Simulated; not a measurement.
# Magnetic state of CoO from several starts, part 2 of 2

A self-consistent run ends on one state, which hangs on the start. Several orders of CoO are therefore started and their energies compared.

Plane-wave spin-polarised DFT; first run at PBE with U = 3.5 eV on Co d; each input names its own settings.

So far, largest site moment (μB): step 2 (start 1: ferro +) 2.59; step 3 (run 2 (antiferro q=(1/2,1/2,1/2) +−)) 2.58.

In doubt: couplings from runs with rigid moments are approximate, which bears on exchange couplings and what follows from them.

## Step 4: Start 3: antiferro q=(0,0,1/2) +−

Level of this step: PBE with U = 3.5 eV on Co d; plane-wave spin-polarised DFT, collinear, default PAW files, self-consistent single point.

A self-consistent run from these starting moments shows which magnetic state they lead to.

To compare like with like, the orbital state of the lowest run so far is carried over.

The cell is doubled to 4 atoms to hold this order.

This run holds the same structure in another cell (a 5.996 → 2.998 Å, b 4.214 → 2.998 Å, c 3.016 → 5.996 Å, α 90.0 → 119.6°, β 59.8 → 119.6°, γ 45.3 → 90.7°).

File input.yaml:

```yaml
crystal:
  lattice:
    - [-1.508, 1.508, 2.1072475377]
    - [1.508, -1.508, 2.1072475377]
    - [3.016, 3.016, -4.2144950754]
  atoms:
    - { symbol: Co, position: [0.0, 0.0, 0.0], spin: 3.0 }
    - { symbol: Co, position: [0.0, 0.0, 0.5], spin: -3.0 }
    - { symbol: O, position: [0.5, 0.5, 0.0] }
    - { symbol: O, position: [0.5, 0.5, 0.5] }
magnetization:
  spin_polarized: true
kpoints:
  mp_grid: { grid: [14, 14, 7] }
hamiltonian:
  xc: pbe
  hubbard:
    occupation_matrices:
      a0_more:
        matrix:
          - [0.9962, 0.0, 0.0, 0.0, 0.0]
          - [0.0, 0.998, 0.0, 0.0, 0.0]
          - [0.0, 0.0, 0.998, 0.0, 0.0001]
          - [0.0, 0.0, 0.0, 0.998, 0.0]
          - [0.0, 0.0, 0.0001, 0.0, 0.9965]
      a0_less:
        matrix:
          - [0.1673, -0.0931, 0.0, -0.1388, 0.0]
          - [-0.0931, 0.3334, 0.0, 0.4185, 0.0]
          - [0.0, 0.0, 0.9546, 0.0, -0.1684]
          - [-0.1388, 0.4185, 0.0, 0.674, 0.0]
          - [0.0, 0.0, -0.1684, 0.0, 0.1621]
    sites:
      - { site: 0, l: d, u_eff: 3.5, starting_ns: [{ spin: up, occupation_matrix: a0_more }, { spin: down, occupation_matrix: a0_less }] }
      - { site: 1, l: d, u_eff: 3.5, starting_ns: [{ spin: up, occupation_matrix: a0_less }, { spin: down, occupation_matrix: a0_more }] }
scf:
  occupations: { method: fermi_dirac, width: 0.02 }
  lower_state_search: "off"
checkpoint:
  write: ground.run
  compress: false
  write_wavefunctions: false
  write_every: 100000
```

Run with:

```
$ dft run input.yaml --threads 2 --pin off --max-ram 5120MiB --backend cpu --events-out ev --progress --plain --runs-dir out
```

Numbers of over 12 decimals in the logs are rounded to 6 here.

Log:

```text
[...]
Crystal: 4 atoms, lattice volume = 38.336 Å³
Basis set: ecut = 420 eV, 723 PW (Γ)
Bands: 32, of which v1, the nominal top of the filled ones, is band 23 counted from 1 (22 counted from 0)
Symmetry: 2 space group operations
k-points: 688 of 1372
[...]
Starting moments: Σ|m| = 6 μB on 2 of 4 sites
[...]
Free energy (F): -11382.675282 eV
[...]
Internal energy: -11382.675282 eV  (E = F + TS)
E sigma→0 (E₀):  -11382.675282 eV
Fermi energy:    14.548637 eV
[...]
--- Specified on-site occupations, and those of the state reported ---
  electrons in the specified blocks: 14.5562 specified, 14.5517 found
[...]
Occupation matrices written to <dir>
[key lines of the parts left out:]
SCF converged after 15 iterations
Magnetization: 0.0000 μB (23.0000 up, 23.0000 down)
```

Wall time 86 s (2 threads of Arm Neoverse V1, shared host); peak memory 1.5 GiB.

Site moment by atom:

```csv
atom,site moment (μB)
Co1,2.59
Co2,-2.59
O3,0.08
O4,-0.08
```

The run ends antiferromagnetic, with moments up to 2.59 μB, 7.83 meV an atom above the first run in free energy.

## Step 5: Order 4, typed as antiferro q=(0,1/2,0) +−

A self-consistent run from these starting moments shows which magnetic state they lead to.

The shells start from the occupation matrices of the lowest run so far, in the hope that the orders share one orbital state.

The cell is doubled to 4 atoms to hold this order.

This run holds the same structure in another cell (b 2.998 → 5.996 Å, c 5.996 → 2.998 Å).

Changes to input.yaml since step 4:

```diff
@@ -3,9 +3,9 @@
     - [-1.508, 1.508, 2.1072475377]
-    - [1.508, -1.508, 2.1072475377]
-    - [3.016, 3.016, -4.2144950754]
+    - [3.016, -3.016, 4.2144950754]
+    - [1.508, 1.508, -2.1072475377]
   atoms:
     - { symbol: Co, position: [0.0, 0.0, 0.0], spin: 3.0 }
-    - { symbol: Co, position: [0.0, 0.0, 0.5], spin: -3.0 }
-    - { symbol: O, position: [0.5, 0.5, 0.0] }
-    - { symbol: O, position: [0.5, 0.5, 0.5] }
+    - { symbol: Co, position: [0.0, 0.5, 0.0], spin: -3.0 }
+    - { symbol: O, position: [0.5, 0.25, 0.0] }
+    - { symbol: O, position: [0.5, 0.75, 0.0] }
 magnetization:
@@ -13,3 +13,3 @@
 kpoints:
-  mp_grid: { grid: [14, 14, 7] }
+  mp_grid: { grid: [14, 7, 14] }
 hamiltonian:
```

Log:

```text
[...]
Crystal: 4 atoms, lattice volume = 38.336 Å³
Basis set: ecut = 420 eV, 711 PW (Γ)
Bands: 32, of which v1, the nominal top of the filled ones, is band 23 counted from 1 (22 counted from 0)
Symmetry: 4 space group operations
[...]
k-points: 372 of 1372
[...]
Starting moments: Σ|m| = 6 μB on 2 of 4 sites
[...]
Free energy (F): -11382.903297 eV
[...]
Internal energy: -11382.903297 eV  (E = F + TS)
E sigma→0 (E₀):  -11382.903297 eV
Fermi energy:    14.174592 eV
[...]
--- Specified on-site occupations, and those of the state reported ---
  electrons in the specified blocks: 14.5562 specified, 14.6231 found
[...]
Occupation matrices written to <dir>
[key lines of the parts left out:]
SCF converged after 18 iterations
Magnetization: 0.0000 μB (23.0000 up, 23.0000 down)
```

Wall time 46 s (2 threads); peak memory 0.95 GiB; 92 s of CPU time.

The run ends antiferromagnetic, with moments up to 2.52 μB, 49.2 meV an atom below the first run in free energy.

## Step 6: Start 5: ferro +

The same order again, its shells started from the orbital state of the lowest run.

File input.yaml:

```yaml
crystal:
  lattice:
    - [-1.508, 1.508, 2.1072475377]
    - [1.508, -1.508, 2.1072475377]
    - [1.508, 1.508, -2.1072475377]
  atoms:
    - { symbol: Co, position: [0.0, 0.0, 0.0], spin: 3.0 }
    - { symbol: O, position: [0.5, 0.5, 0.0] }
magnetization:
  spin_polarized: true
kpoints:
  mp_grid: { grid: [14, 14, 14] }
hamiltonian:
  xc: pbe
  hubbard:
    occupation_matrices:
      a0_more:
        matrix:
          - [0.9917, -0.0002, 0.0, -0.0003, 0.0]
          - [-0.0002, 0.9976, 0.0, -0.0005, 0.0]
          - [0.0, 0.0, 0.9968, 0.0, -0.0004]
          - [-0.0003, -0.0005, 0.0, 0.9973, 0.0]
          - [0.0, 0.0, -0.0004, 0.0, 0.9922]
      a0_less:
        matrix:
          - [0.1849, -0.0889, 0.0, -0.1332, 0.0]
          - [-0.0889, 0.3335, 0.0, 0.4201, 0.0]
          - [0.0, 0.0, 0.9594, 0.0, -0.1619]
          - [-0.1332, 0.4201, 0.0, 0.6786, 0.0]
          - [0.0, 0.0, -0.1619, 0.0, 0.1787]
    sites:
      - { site: 0, l: d, u_eff: 3.5, starting_ns: [{ spin: up, occupation_matrix: a0_more }, { spin: down, occupation_matrix: a0_less }] }
scf:
  occupations: { method: fermi_dirac, width: 0.02 }
  lower_state_search: "off"
checkpoint:
  write: ground.run
  compress: false
  write_wavefunctions: false
  write_every: 100000
```

Log:

```text
[...]
Crystal: 2 atoms, lattice volume = 19.168 Å³
Basis set: ecut = 420 eV, 339 PW (Γ)
Bands: 17, of which v1, the nominal top of the filled ones, is band 12 counted from 1 (11 counted from 0)
Symmetry: 4 space group operations
k-points: 744 of 2744
[...]
Starting moments: Σ|m| = 3 μB on 1 of 2 sites
[...]
Per-site moments (μB) at R_I (Å): [(2.593465, 0.869240), (0.228266, 0.869240)]
Free energy (F): -5691.353298 eV
[...]
Internal energy: -5691.353298 eV  (E = F + TS)
E sigma→0 (E₀):  -5691.353298 eV
Fermi energy:    14.336788 eV
[...]
--- Specified on-site occupations, and those of the state reported ---
  electrons in the specified blocks: 7.3107 specified, 7.2801 found
[...]
Occupation matrices written to <dir>
[key lines of the parts left out:]
SCF converged after 12 iterations
Magnetization: 3.0000 μB (13.0000 up, 10.0000 down)
```

Elapsed: 20 s, on 2 threads; peak memory 0.68 GiB; 38 s of CPU time.

The run ends ferromagnetic, with moments up to 2.59 μB.

It ends on the same state as the earlier run of this order.

## Step 7: Start 6: antiferro q=(0,0,1/2) +−

The same order again, its shells started from the orbital state of the lowest run.

Changes to input.yaml since step 6:

```diff
@@ -4,6 +4,8 @@
     - [1.508, -1.508, 2.1072475377]
-    - [1.508, 1.508, -2.1072475377]
+    - [3.016, 3.016, -4.2144950754]
   atoms:
     - { symbol: Co, position: [0.0, 0.0, 0.0], spin: 3.0 }
+    - { symbol: Co, position: [0.0, 0.0, 0.5], spin: -3.0 }
     - { symbol: O, position: [0.5, 0.5, 0.0] }
+    - { symbol: O, position: [0.5, 0.5, 0.5] }
 magnetization:
@@ -11,3 +13,3 @@
 kpoints:
-  mp_grid: { grid: [14, 14, 14] }
+  mp_grid: { grid: [14, 14, 7] }
 hamiltonian:
@@ -32,2 +34,3 @@
       - { site: 0, l: d, u_eff: 3.5, starting_ns: [{ spin: up, occupation_matrix: a0_more }, { spin: down, occupation_matrix: a0_less }] }
+      - { site: 1, l: d, u_eff: 3.5, starting_ns: [{ spin: up, occupation_matrix: a0_less }, { spin: down, occupation_matrix: a0_more }] }
 scf:
```

Log:

```text
[...]
Crystal: 4 atoms, lattice volume = 38.336 Å³
Basis set: ecut = 420 eV, 723 PW (Γ)
Bands: 32, of which v1, the nominal top of the filled ones, is band 23 counted from 1 (22 counted from 0)
Symmetry: 2 space group operations
k-points: 688 of 1372
[...]
Starting moments: Σ|m| = 6 μB on 2 of 4 sites
[...]
Free energy (F): -11382.675282 eV
[...]
Internal energy: -11382.675282 eV  (E = F + TS)
E sigma→0 (E₀):  -11382.675282 eV
Fermi energy:    14.548394 eV
[...]
--- Specified on-site occupations, and those of the state reported ---
  electrons in the specified blocks: 14.6214 specified, 14.5517 found
[...]
Occupation matrices written to <dir>
[key lines of the parts left out:]
SCF converged after 15 iterations
Magnetization: 0.0000 μB (23.0000 up, 23.0000 down)
```

The job ended after 87 s (2 threads; peak memory 1.5 GiB; 2.9 min of CPU time).

The run ends antiferromagnetic, with moments up to 2.59 μB, 7.83 meV an atom above the first run in free energy.

It ends on the same state as the earlier run of this order.

## Step 8: Run 7 (antiferro q=(1/2,1/2,1/2) +−)

An open shell under U can end in several orbital states, so this order is run again from the occupation matrices of the lowest run so far.

Changes to input.yaml since step 7:

```diff
@@ -2,10 +2,10 @@
   lattice:
-    - [-1.508, 1.508, 2.1072475377]
-    - [1.508, -1.508, 2.1072475377]
-    - [3.016, 3.016, -4.2144950754]
+    - [-3.016, 3.016, 4.2144950754]
+    - [0.0, 0.0, 4.2144950754]
+    - [0.0, 3.016, 0.0]
   atoms:
     - { symbol: Co, position: [0.0, 0.0, 0.0], spin: 3.0 }
-    - { symbol: Co, position: [0.0, 0.0, 0.5], spin: -3.0 }
+    - { symbol: Co, position: [0.5, 0.0, 0.0], spin: -3.0 }
+    - { symbol: O, position: [0.0, 0.5, 0.0] }
     - { symbol: O, position: [0.5, 0.5, 0.0] }
-    - { symbol: O, position: [0.5, 0.5, 0.5] }
 magnetization:
@@ -13,3 +13,3 @@
 kpoints:
-  mp_grid: { grid: [14, 14, 7] }
+  mp_grid: { grid: [7, 14, 14] }
 hamiltonian:
```

Log:

```text
[...]
Crystal: 4 atoms, lattice volume = 38.336 Å³
Basis set: ecut = 420 eV, 727 PW (Γ)
Bands: 32, of which v1, the nominal top of the filled ones, is band 23 counted from 1 (22 counted from 0)
Symmetry: 4 space group operations
k-points: 400 of 1372
[...]
Starting moments: Σ|m| = 6 μB on 2 of 4 sites
[...]
Free energy (F): -11382.674385 eV
[...]
Internal energy: -11382.674385 eV  (E = F + TS)
E sigma→0 (E₀):  -11382.674385 eV
Fermi energy:    14.556131 eV
[...]
--- Specified on-site occupations, and those of the state reported ---
  electrons in the specified blocks: 14.6214 specified, 14.5517 found
[...]
Occupation matrices written to <dir>
[key lines of the parts left out:]
SCF converged after 14 iterations
Magnetization: 0.0000 μB (23.0000 up, 23.0000 down)
```

Elapsed: 51 s, on 2 threads; peak memory 1 GiB; 1.7 min of CPU time.

The run ends antiferromagnetic, with moments up to 2.58 μB, 8.05 meV an atom above the first run in free energy.

It ends on the same state as the earlier run of this order.

## Step 9: Energies of the orders

Lowest of the starts tried; no proof of the ground state. Ranking, by row:

```csv
typed order,final state,order kept,energy over the lowest (meV an atom),energy (meV a magnetic atom),largest moment (μB),net moment (μB a cell),atoms
"antiferro q=(0,1/2,0) +-",antiferromagnetic,yes,0,0,2.524,0,4
ferro +,ferromagnetic,yes,49.17,98.35,2.593,3,2
"antiferro q=(0,0,1/2) +-",antiferromagnetic,yes,57,114,2.585,0,4
"antiferro q=(1/2,1/2,1/2) +-",antiferromagnetic,yes,57.23,114.5,2.584,0,4
```

## Step 10: Against a Heisenberg model

Couplings from a run on the lowest state (rigid moments), the nearest shells, then any above a tenth of the largest J:

```csv
pair,distance (Å),mean J (meV),range within the shell (meV)
Co–Co,3.00,0.208,1.3
Co–Co,3.02,0.172,1.1
Co–Co,4.21,-8.01,0
Co–Co,4.27,-7.89,0
Co–Co,5.18,-0.0110,0.022
Co–Co,5.21,-0.0118,0.019
Co–Co,6.00,-0.124,0.017
Co–Co,6.03,-0.130,0.016
```

With E = −Σ J e·e over ordered pairs, summed pair by pair out to 9.51 Å, the orders cost (meV a magnetic atom):

```csv
typed order,self-consistent,from the couplings
"antiferro q=(0,1/2,0) +-",0.0,0.0
ferro +,98.4,101.9
"antiferro q=(0,0,1/2) +-",114.0,102.8
"antiferro q=(1/2,1/2,1/2) +-",114.5,103.0
```

## Step 11: Summary of results

* lowest state found: antiferromagnetic (typed antiferro q=(0,1/2,0) +−)
* largest site moment in that state: 2.52 μB
* net moment a cell in that state: 0 μB
* next state: ferromagnetic, 98.4 meV a magnetic atom higher

In words: Of the runs that finished, the antiferromagnetic state from the start «antiferro q=(0,1/2,0) +−» lies lowest, with moments up to 2.52 μB, 98 meV a magnetic atom below the next, a ferromagnetic state. The moments on Co change by no more than 3 % between the orders, so they keep their size. The couplings rank the orders as the self-consistent runs do; the largest miss is 11.5 meV, on an order at 114 meV.

Caveats: Only 4 distinct collinear end states were compared; further patterns, canted and longer-period orders are not in the ranking. The cell is a database entry; whether it is the phase that this substance takes at low temperature was not checked, so the results belong to this structure alone. The program's own search for lower states was off in the run that this rests on.

[Logs and program files are shortened in this print: banners, set-up blocks, solver, clock and traceback lines can be left out without a mark of their own.]

[Logs are printed without paths, hosts, clocks, repeated set-up lines and the standing remarks that a program may print on its own settings, such as how far it seeks lower states.]

[Hosts, paths, dates, database ids (printed as entryN), source tags and the programs' standing remarks are cut or masked in the printed files.]

[Where a cell is said to come from a database of computed structures, the database is the Materials Project.]
